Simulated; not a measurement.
# FeBiO3: which magnetic order is lowest

Does FeBiO3 prefer parallel or opposed moments?

Main program and level: unnamed code; LDA with U = 4.5 eV on Fe d; plane-wave spin-polarised DFT, collinear, default PAW files, self-consistent single point.

### Step 1. Starting point

It takes space group R-3m (No. 166, trigonal). Conventional cell: a = 5.569 Å, b = 5.569 Å, c = 6.893 Å, α = 90.00°, β = 90.00°, γ = 120.00°. Nearest to Fe lie 6 O at 1.98 Å. Nearest to Bi lie 12 O at 2.78 to 2.80 Å. Nearest to O lie 2 Fe at 1.98 Å and 4 Bi at 2.78 to 2.80 Å. Farther neighbours and most contacts between anions are not listed.

### Step 2. Start 1: ferro +

The first start has every moment pointing the same way.

File input.yaml:

```yaml
crystal:
  lattice:
    - [2.7847143978, 1.6077556072, 2.2975621059]
    - [-2.7847143978, 1.6077556072, 2.2975621059]
    - [0.0, -3.2155112143, 2.2975621059]
  atoms:
    - { symbol: Fe, position: [0.5, 0.5, 0.5], spin: 4.0 }
    - { symbol: Bi, position: [0.0, 0.0, 0.0] }
    - { symbol: O, position: [0.0, 0.5, 0.5] }
    - { symbol: O, position: [0.5, 0.0, 0.5] }
    - { symbol: O, position: [0.5, 0.5, 0.0] }
magnetization:
  spin_polarized: true
kpoints:
  mp_grid: { grid: [8, 8, 8] }
hamiltonian:
  xc: lda
  hubbard:
    sites: [{ species: Fe, l: d, u_eff: 4.5 }]
    projectors: ortho-atomic
scf:
  occupations: { method: fermi_dirac, width: 0.05 }
checkpoint:
  write: ground.run
  compress: false
  write_wavefunctions: false
  write_every: 100000
```

Launch:

```console
dft run input.yaml --threads 4 --pin off --max-ram 8192MiB --backend cpu --events-out ev --progress --plain --runs-dir out
```

Numbers of over 12 decimals in the logs are rounded to 6 here.

Output:

```text
Engine: dft, aarch64-unknown-linux-gnu
Pseudopotentials: kind: paw
Pseudopotential: Fe, paw, valence charge 16, recommended cutoff 420 eV (normal), Fe.paw
Pseudopotential: Bi, paw, valence charge 15, recommended cutoff 420 eV (normal), Bi.paw
Pseudopotential: O, paw, valence charge 6, recommended cutoff 420 eV (normal), O.paw
Functional definition: SPW92
  exchange = slater_x
  correlation = pw_c
Crystal: 5 atoms, lattice volume = 61.719 Å³
Basis set: ecut = 420 eV, 1213 PW (Γ)
Bands: 32, of which v1, the nominal top of the filled ones, is band 25 counted from 1 (24 counted from 0)
Symmetry: 12 space group operations
Space group: R-3m (ITA 166), of the structure as read, at distance tolerance 4.0e-5 Å
Magnetic group: BNS 166.97 (UNI 1327), of the structure as read, at distance tolerance 4.0e-5 Å
k-points: 65 of 512
Non-local potential: Fe, projectors of the file, l = 0: 3, l = 1: 2, l = 2: 3, l = 3: 1
Non-local potential: Bi, projectors of the file, l = 0: 2, l = 1: 2, l = 2: 2, l = 3: 2
Non-local potential: O, projectors of the file, l = 0: 2, l = 1: 2, l = 2: 1
PAW form: soft (Blöchl's): semilocal exchange-correlation on the pseudo side does not see the compensation charge
PAW frozen core: Fe, regenerated for the run's functional, and the local potential with it (the file was generated under x = pbe(κ = 0.804, μ = 0.219515), c = pbe(β = 0.066725))
PAW frozen core: Bi, regenerated for the run's functional, and the local potential with it (the file was generated under x = pbe(κ = 0.804, μ = 0.219515), c = pbe(β = 0.066725))
PAW frozen core: O, regenerated for the run's functional, and the local potential with it (the file was generated under x = pbe(κ = 0.804, μ = 0.219515), c = pbe(β = 0.066725))
PAW one-centre angular grid: Fe, 590 points (default); XC on 64 Gauss nodes
PAW one-centre angular grid: Bi, 590 points (default); XC on 64 Gauss nodes
PAW one-centre angular grid: O, 110 points (default); XC on 64 Gauss nodes
Initial density: superposition of atomic densities (chi_scale 0.1, normalization cell, long waves kept (reshape's long-wave potential 0.01 eV rms))
Starting moments: Σ|m| = 4 μB on 1 of 5 sites
Initial wavefunctions: pseudopotential atomic-orbital guess
Functional: x = slater, c = lda
SCF iter   1: F=—  HF=-18167.568772 eV  |F-HF|=—  |Δ(HF+E_count)|=         —  Δρ=8.27e-2 (↑4.01e-2 ↓8.27e-2)  dr2=9.86e0  dr2_m=3.80e-1  M=3.930 μB ∫|m|=3.930 μB  β_m=0.30  ethr=3.10e-3  ⟨swp⟩=5.5  Hψ=15423  notcnv=0
preconditioner: auto → Kerker (q_TF=auto, 2.625 Å⁻¹)  [metal: Δε(μ)=0.043 eV  Ē_g=15.336 eV  σ=0.050 eV  W_gap=0.21  n_scr=18 (ndim 8)  ℏωp=30.3 eV  f_vac=0.000  D(μ)=2.63/eV (n_scr^D=26)]
spin=Collinear: Kerker preconditioning applied to the charge; magnetization (m = ρ↑ − ρ↓) channel mixes plain (no charge-response kernel on spin).
SCF iter   2: F=—  HF=-18166.594955 eV  |F-HF|=—  |Δ(HF+E_count)|=   9.74e-1  Δρ=3.28e-2 (↑2.96e-2 ↓3.28e-2)  dr2=1.51e0  dr2_m=2.82e-1  M=4.438 μB ∫|m|=4.438 μB  β_m=1.00  ethr=3.10e-3  ⟨swp⟩=3.0  Hψ=9486  notcnv=0  defer=184
SCF iter   3: F=—  HF=-18166.410557 eV  |F-HF|=—  |Δ(HF+E_count)|=   1.84e-1  Δρ=1.64e-2 (↑1.64e-2 ↓1.63e-2)  dr2=7.85e-1  dr2_m=1.16e-2  M=4.523 μB ∫|m|=4.523 μB  β_m=1.00  ethr=3.07e-3  ⟨swp⟩=2.0  Hψ=5328  notcnv=0  defer=176
SCF iter   4: F=—  HF=-18166.405945 eV  |F-HF|=—  |Δ(HF+E_count)|=   4.61e-3  Δρ=9.59e-3 (↑9.59e-3 ↓8.60e-3)  dr2=1.35e-1  dr2_m=7.00e-4  M=4.476 μB ∫|m|=4.480 μB  β_m=1.00  ethr=1.60e-3  ⟨swp⟩=2.7  Hψ=6561  notcnv=0  defer=175
SCF iter   5: F=—  HF=-18166.507258 eV  |F-HF|=—  |Δ(HF+E_count)|=   1.01e-1  Δρ=2.50e-2 (↑8.74e-3 ↓2.50e-2)  dr2=3.87e-1  dr2_m=9.85e-2  M=4.738 μB ∫|m|=4.744 μB  β_m=1.00  ethr=2.76e-4  ⟨swp⟩=2.8  Hψ=7814  notcnv=0  defer=157
SCF iter   6: F=—  HF=-18166.474825 eV  |F-HF|=—  |Δ(HF+E_count)|=   3.24e-2  Δρ=7.02e-3 (↑6.47e-3 ↓7.02e-3)  dr2=1.06e-1  dr2_m=1.69e-3  M=4.776 μB ∫|m|=4.780 μB  β_m=1.00  ethr=2.76e-4  ⟨swp⟩=2.8  Hψ=7448  notcnv=0  defer=143
SCF iter   7: F=—  HF=-18166.517687 eV  |F-HF|=—  |Δ(HF+E_count)|=   4.29e-2  Δρ=2.80e-3 (↑2.80e-3 ↓1.90e-3)  dr2=5.33e-3  dr2_m=1.20e-3  M=4.781 μB ∫|m|=4.783 μB  β_m=0.30  ethr=2.17e-4  ⟨swp⟩=2.1  Hψ=6407  notcnv=0  defer=136
Mixer restart at iter 7: flushing history
spin-set hold released at iteration 7 (site moments contracting): the magnetisation degrees of freedom join the quasi-Newton model from the next iteration; the mixer history was flushed
SCF iter   8: F=—  HF=-18166.551782 eV  |F-HF|=—  |Δ(HF+E_count)|=   3.41e-2  Δρ=2.58e-3 (↑2.58e-3 ↓2.35e-3)  dr2=7.42e-3  dr2_m=1.41e-3  M=4.818 μB ∫|m|=4.820 μB  β_m=0.56  ethr=1.09e-5  ⟨swp⟩=2.0  Hψ=6264  notcnv=0  defer=133
SCF iter   9: F=—  HF=-18166.596980 eV  |F-HF|=—  |Δ(HF+E_count)|=   4.52e-2  Δρ=3.11e-3 (↑2.88e-3 ↓3.11e-3)  dr2=9.19e-3  dr2_m=1.05e-3  M=4.893 μB ∫|m|=4.895 μB  β_m=0.57  ethr=1.09e-5  ⟨swp⟩=2.0  Hψ=8025  notcnv=0  defer=133
SCF iter  10: F=—  HF=-18166.595400 eV  |F-HF|=—  |Δ(HF+E_count)|=   1.58e-3  Δρ=6.94e-4 (↑6.69e-4 ↓6.94e-4)  dr2=2.34e-4  dr2_m=1.94e-4  M=4.905 μB ∫|m|=4.907 μB  β_m=0.61  ethr=1.09e-5  ⟨swp⟩=2.0  Hψ=8411  notcnv=0  defer=133
SCF iter  11: F=—  HF=-18166.595744 eV  |F-HF|=—  |Δ(HF+E_count)|=   3.44e-4  Δρ=4.38e-4 (↑3.63e-4 ↓4.38e-4)  dr2=6.11e-5  dr2_m=6.01e-5  M=4.902 μB ∫|m|=4.905 μB  β_m=0.81  ethr=4.78e-7  ⟨swp⟩=2.0  Hψ=4425  notcnv=0  defer=133
SCF iter  12: F=—  HF=-18166.595806 eV  |F-HF|=—  |Δ(HF+E_count)|=   6.25e-5  Δρ=1.60e-4 (↑1.60e-4 ↓8.82e-5)  dr2=2.09e-5  dr2_m=2.77e-6  M=4.905 μB ∫|m|=4.907 μB  β_m=0.74  ethr=1.25e-7  ⟨swp⟩=2.2  Hψ=6491  notcnv=0  defer=133
SCF iter  13: F=—  HF=-18166.595802 eV  |F-HF|=—  |Δ(HF+E_count)|=   4.86e-6  Δρ=5.93e-5 (↑5.93e-5 ↓5.79e-5)  dr2=1.22e-6  dr2_m=1.58e-6  M=4.905 μB ∫|m|=4.907 μB  β_m=0.79  ethr=4.27e-8  ⟨swp⟩=2.1  Hψ=7153  notcnv=0  defer=133
SCF iter  14: F=—  HF=-18166.595802 eV  |F-HF|=—  |Δ(HF+E_count)|=   8.02e-7  Δρ=9.50e-6 (↑9.50e-6 ↓7.72e-6)  dr2=1.42e-7  dr2_m=2.99e-9  M=4.905 μB ∫|m|=4.907 μB  β_m=0.90  ethr=2.48e-9  ⟨swp⟩=2.0  Hψ=6550  notcnv=0  defer=133
SCF iter  15: F=-18166.595802 eV  HF=-18166.595802 eV  |F-HF|=1.86e-9  |Δ(HF+E_count)|=   1.51e-8  Δρ=2.29e-6 (↑2.29e-6 ↓2.07e-6)  dr2=5.09e-9  dr2_m=1.75e-9  M=4.905 μB ∫|m|=4.907 μB  ethr=2.04e-10  ⟨swp⟩=2.0  Hψ=7864  notcnv=0
SCF 1 converged in 15 iterations: F = -18166.595802 eV  dr2 = 5.09e-9
  greatest PAW one-centre occupation: 1.004 electrons in one spin orbital (limit 2), on the Fe atom at site 0 (counted from 0), in its partial waves of l = 1
SCF converged after 15 iterations
Magnetization: 4.9050 μB (26.9525 up, 22.0475 down)
Absolute magnetization: 4.9072 μB (∫|ρ↑−ρ↓|, with the PAW one-centre terms)
Spin contamination: 0.0308 ħ² per cell (⟨S²⟩ above its minimum at these occupations)
Per-site moments (μB) at R_I (Å): [(3.891212, 0.815100), (0.00503941, 1.148695), (0.189761, 0.815100), (0.189761, 0.815100), (0.189761, 0.815100)]
Free energy (F): -18166.595802 eV
Harris-Foulkes:  -18166.595802 eV  (|F-HF|=1.86e-9)
Internal energy: -18166.588468 eV  (E = F + TS)
E sigma→0 (E₀):  -18166.592135 eV
Entropy (-TS):   -0.007334 eV (-1.467 meV/atom)
Fermi energy:    12.384123 eV
--- Per-component energies (eV) ---
  E_band       = -386.307894
  E_kinetic    = 1152.294787
  E_local      = -4868.525177  (includes V_loc(G=0)·N_el)
  E_nonlocal   = 945.522804
  E_hartree    = 1828.576004
  E_xc         = -481.104506
  E_vxc        = -570.493490  (∫ρ·V_xc dr)
  E_hubbard    = 1.713577  (on-site DFT+U / exact-exchange correction)
  E_vhub       = -9.872877  (the Hubbard potential's part of the band-sum identity)
  E_paw        = -12096.858952  (= ΣΔE_a)
  E_vpaw       = -692.396978  (= ΣTr[D̂ρ^β])
  E_aug_tail   = 0.007642  (compensation charges beyond the density's cutoff)
  E_ewald      = -4648.902063
  E_core_change = 0.687415  (= ΣΔE_core)
  E_smearing   = -0.007334  (= −TS)
  E_closure    = -0.000000  (closes the sum)
  Σ components = -18166.595802   (vs F -18166.595802, Δ=0.00e0)
Occupation matrices written to <dir>
```

Elapsed: 6.1 s, on 4 threads of Arm Neoverse V1, shared host; peak memory 0.53 GiB; 23 s of CPU time.

Site moment by atom:

```tsv
atom	site moment (μB)
Fe1	3.89
Bi2	0.01
O3	0.19
O4	0.19
O5	0.19
```

The run ends ferromagnetic, with moments up to 3.89 μB.

### Step 3. Order 2, typed as antiferro q=(1/2,1/2,1/2) +−

Wavevectors q are in fractions of the reciprocal vectors of the first cell as typed.

Now an order with opposed moments, at the same cutoff and smearing.

To compare like with like, the orbital state of the lowest run so far is carried over.

The cell is doubled to 10 atoms to hold this order.

File input.yaml:

```yaml
crystal:
  lattice:
    - [5.5694287956, 3.2155112144, 4.5951242118]
    - [0.0, 3.2155112144, 4.5951242118]
    - [2.7847143978, -1.6077556071, 4.5951242118]
  atoms:
    - { symbol: Fe, position: [0.75, 0.5, 0.5], spin: 4.0 }
    - { symbol: Fe, position: [0.25, 0.5, 0.5], spin: -4.0 }
    - { symbol: Bi, position: [0.0, 0.0, 0.0] }
    - { symbol: Bi, position: [0.5, 0.0, 0.0] }
    - { symbol: O, position: [0.5, 0.5, 0.5] }
    - { symbol: O, position: [0.0, 0.5, 0.5] }
    - { symbol: O, position: [0.0, 0.0, 0.5] }
    - { symbol: O, position: [0.5, 0.0, 0.5] }
    - { symbol: O, position: [0.0, 0.5, 0.0] }
    - { symbol: O, position: [0.5, 0.5, 0.0] }
magnetization:
  spin_polarized: true
kpoints:
  mp_grid: { grid: [4, 8, 8] }
hamiltonian:
  xc: lda
  hubbard:
    occupation_matrices:
      a0_more:
        matrix:
          - [0.9974, 0.0, 0.0, 0.0, 0.0]
          - [0.0, 0.9907, 0.0, 0.0, 0.0047]
          - [0.0, 0.0, 0.9907, 0.0047, 0.0]
          - [0.0, 0.0, 0.0047, 0.9942, 0.0]
          - [0.0, 0.0047, 0.0, 0.0, 0.9942]
      a0_less:
        matrix:
          - [0.1192, 0.0, 0.0, 0.0, 0.0]
          - [0.0, 0.2358, 0.0, 0.0, -0.0818]
          - [0.0, 0.0, 0.2358, -0.0818, 0.0]
          - [0.0, 0.0, -0.0818, 0.1764, 0.0]
          - [0.0, -0.0818, 0.0, 0.0, 0.1764]
    sites:
      - { site: 0, l: d, u_eff: 4.5, starting_ns: [{ spin: up, occupation_matrix: a0_more }, { spin: down, occupation_matrix: a0_less }] }
      - { site: 1, l: d, u_eff: 4.5, starting_ns: [{ spin: up, occupation_matrix: a0_less }, { spin: down, occupation_matrix: a0_more }] }
    projectors: ortho-atomic
scf:
  occupations: { method: fermi_dirac, width: 0.05 }
  lower_state_search: "off"
checkpoint:
  write: ground.run
  compress: false
  write_wavefunctions: false
  write_every: 100000
```

Output:

```text
[...]
Crystal: 10 atoms, lattice volume = 123.438 Å³
Basis set: ecut = 420 eV, 2421 PW (Γ)
Bands: 64, of which v1, the nominal top of the filled ones, is band 49 counted from 1 (48 counted from 0)
Symmetry: 12 space group operations
[...]
k-points: 35 of 256
[...]
Starting moments: Σ|m| = 8 μB on 2 of 10 sites
Starting magnetic order: antiferromagnet; a translation exchanges its spin sublattices: spin-degenerate at every k-point
[...]
SCF iter   1: F=—  HF=-36335.652233 eV  |F-HF|=—  |Δ(HF+E_count)|=         —  Δρ=5.21e-2 (↑5.21e-2 ↓5.21e-2)  dr2=1.46e1  dr2_m=1.35e-1  M=0.000 μB ∫|m|=7.113 μB  β_m=0.30  ethr=3.10e-3  ⟨swp⟩=5.8  Hψ=7933  notcnv=0  defer=24
[...]
spin=Collinear: Resta preconditioning applied to the charge; magnetization (m = ρ↑ − ρ↓) channel mixes plain (no charge-response kernel on spin).
SCF iter   2: F=—  HF=-36333.890909 eV  |F-HF|=—  |Δ(HF+E_count)|=    1.76e0  Δρ=3.59e-2 (↑3.59e-2 ↓3.59e-2)  dr2=2.55e0  dr2_m=8.62e-1  M=0.000 μB ∫|m|=8.385 μB  β_m=1.00  ethr=3.10e-3  ⟨swp⟩=3.0  Hψ=5562  notcnv=0  defer=139
[...]
SCF iter  13: F=-36333.896105 eV  HF=-36333.896105 eV  |F-HF|=6.15e-9  |Δ(HF+E_count)|=   1.41e-7  Δρ=7.04e-6 (↑7.04e-6 ↓7.04e-6)  dr2=5.91e-8  dr2_m=3.15e-8  M=0.000 μB ∫|m|=8.460 μB  ethr=1.02e-10  ⟨swp⟩=2.0  Hψ=6897  notcnv=0
SCF 1 converged in 13 iterations: F = -36333.896105 eV  dr2 = 5.91e-8
[...]
SCF converged after 13 iterations
Magnetization: 0.0000 μB (49.0000 up, 49.0000 down)
Absolute magnetization: 8.4634 μB (∫|ρ↑−ρ↓|, with the PAW one-centre terms)
[...]
Per-site moments (μB) at R_I (Å): [(3.769497, 0.815100), (-3.769497, 0.815100), (-3.9068106067090054e-16, 1.148695), (3.8948479029346853e-16, 1.148695), (-1.1696057691902759e-16, 0.815100), (1.7244563132667885e-16, 0.815100), (3.148304576652098e-17, 0.815100), (-1.787434114446421e-17, 0.815100), (5.275484311651643e-17, 0.815100), (-1.0424058657692656e-17, 0.815100)]
Free energy (F): -36333.896105 eV
[...]
Internal energy: -36333.895429 eV  (E = F + TS)
E sigma→0 (E₀):  -36333.895767 eV
Entropy (-TS):   -0.000676 eV (-0.068 meV/atom)
Fermi energy:    11.567801 eV
[...]
--- Specified on-site occupations, and those of the state reported ---
  electrons in the specified blocks: 11.8216 specified, 11.9595 found
  site 1 (l=d) ↑: largest change of an orbital's occupation 0.0618; electrons 0.9436 specified, 1.0204 found; spectral distance 0.0915
  site 0 (l=d) ↓: largest change of an orbital's occupation 0.0618; electrons 0.9436 specified, 1.0204 found; spectral distance 0.0915
[...]
Occupation matrices written to <dir>
```

Run time: 6.5 s. Hardware: 4 threads; peak memory 0.81 GiB.

Site moment by atom:

```tsv
atom	site moment (μB)
Fe1	3.77
Fe2	-3.77
Bi3	0.00
Bi4	0.00
O5	0.00
O6	0.00
O7	0.00
O8	0.00
O9	0.00
O10	0.00
```

The run ends antiferromagnetic, with moments up to 3.77 μB, 70.5 meV an atom below the first run in free energy.

### Step 4. Run 3 (antiferro q=(0,1/2,1/2) +−)

A self-consistent run from these starting moments shows which magnetic state they lead to.

To compare like with like, the orbital state of the lowest run so far is carried over.

The cell is doubled to 10 atoms to hold this order.

This run holds the same structure in another cell (a 7.904 → 3.952 Å, b 5.608 → 7.904 Å, α 59.5 → 44.8°, β 44.8 → 89.4°, γ 44.8 → 89.6°).

File input.yaml:

```yaml
crystal:
  lattice:
    - [2.7847143978, 1.6077556072, 2.2975621059]
    - [-5.5694287956, 3.2155112144, 4.5951242118]
    - [-2.7847143978, -1.6077556071, 4.5951242118]
  atoms:
    - { symbol: Fe, position: [0.5, 0.0, 0.5], spin: 4.0 }
    - { symbol: Fe, position: [0.5, 0.5, 0.5], spin: -4.0 }
    - { symbol: Bi, position: [0.0, 0.0, 0.0] }
    - { symbol: Bi, position: [0.0, 0.5, 0.0] }
    - { symbol: O, position: [0.0, 0.0, 0.5] }
    - { symbol: O, position: [0.0, 0.5, 0.5] }
    - { symbol: O, position: [0.5, 0.75, 0.5] }
    - { symbol: O, position: [0.5, 0.25, 0.5] }
    - { symbol: O, position: [0.5, 0.25, 0.0] }
    - { symbol: O, position: [0.5, 0.75, 0.0] }
magnetization:
  spin_polarized: true
kpoints:
  mp_grid: { grid: [8, 4, 8] }
hamiltonian:
  xc: lda
  hubbard:
    occupation_matrices:
      a0_more:
        matrix:
          - [0.9968, 0.0, 0.0, 0.0, 0.0]
          - [0.0, 0.9885, 0.0, 0.0, 0.0059]
          - [0.0, 0.0, 0.9885, 0.0059, 0.0]
          - [0.0, 0.0, 0.0059, 0.9928, 0.0]
          - [0.0, 0.0059, 0.0, 0.0, 0.9928]
      a0_less:
        matrix:
          - [0.1036, 0.0, 0.0, 0.0, 0.0]
          - [0.0, 0.2722, 0.0, 0.0, -0.1182]
          - [0.0, 0.0, 0.2722, -0.1182, 0.0]
          - [0.0, 0.0, -0.1182, 0.1862, 0.0]
          - [0.0, -0.1182, 0.0, 0.0, 0.1862]
    sites:
      - { site: 0, l: d, u_eff: 4.5, starting_ns: [{ spin: up, occupation_matrix: a0_more }, { spin: down, occupation_matrix: a0_less }] }
      - { site: 1, l: d, u_eff: 4.5, starting_ns: [{ spin: up, occupation_matrix: a0_less }, { spin: down, occupation_matrix: a0_more }] }
    projectors: ortho-atomic
scf:
  occupations: { method: fermi_dirac, width: 0.05 }
  lower_state_search: "off"
checkpoint:
  write: ground.run
  compress: false
  write_wavefunctions: false
  write_every: 100000
```

Output:

```text
[...]
Crystal: 10 atoms, lattice volume = 123.438 Å³
Basis set: ecut = 420 eV, 2421 PW (Γ)
Bands: 64, of which v1, the nominal top of the filled ones, is band 49 counted from 1 (48 counted from 0)
Symmetry: 4 space group operations
[...]
k-points: 86 of 256
[...]
Starting moments: Σ|m| = 8 μB on 2 of 10 sites
[...]
Free energy (F): -36333.694040 eV
[...]
Internal energy: -36333.691064 eV  (E = F + TS)
E sigma→0 (E₀):  -36333.692552 eV
Entropy (-TS):   -0.002976 eV (-0.298 meV/atom)
Fermi energy:    11.993082 eV
[...]
--- Specified on-site occupations, and those of the state reported ---
  electrons in the specified blocks: 11.9596 specified, 11.9211 found
[...]
Occupation matrices written to <dir>
[key lines of the parts left out:]
SCF converged after 15 iterations
Magnetization: 0.0000 μB (49.0000 up, 49.0000 down)
```

Run time: 22 s. Hardware: 4 threads; peak memory 1.3 GiB; 85 s of CPU time.

Site moment by atom:

```tsv
atom	site moment (μB)
Fe1	3.81
Fe2	-3.81
Bi3	0.00
Bi4	0.00
O5	0.15
O6	-0.15
O7	0.00
O8	0.00
O9	0.00
O10	0.00
```

The run ends antiferromagnetic, with moments up to 3.81 μB, 50.2 meV an atom below the first run in free energy.

(Continued in part 2 of 2.)

[Logs and program files are shortened in this print: banners, set-up blocks, solver, clock and traceback lines can be left out without a mark of their own.]

[Logs are printed without paths, hosts, clocks, repeated set-up lines and the standing remarks that a program may print on its own settings, such as how far it seeks lower states.]

[Hosts, paths, dates, database ids (printed as entryN), source tags and the programs' standing remarks are cut or masked in the printed files.]

[Where a cell is said to come from a database of computed structures, the database is the Materials Project.]
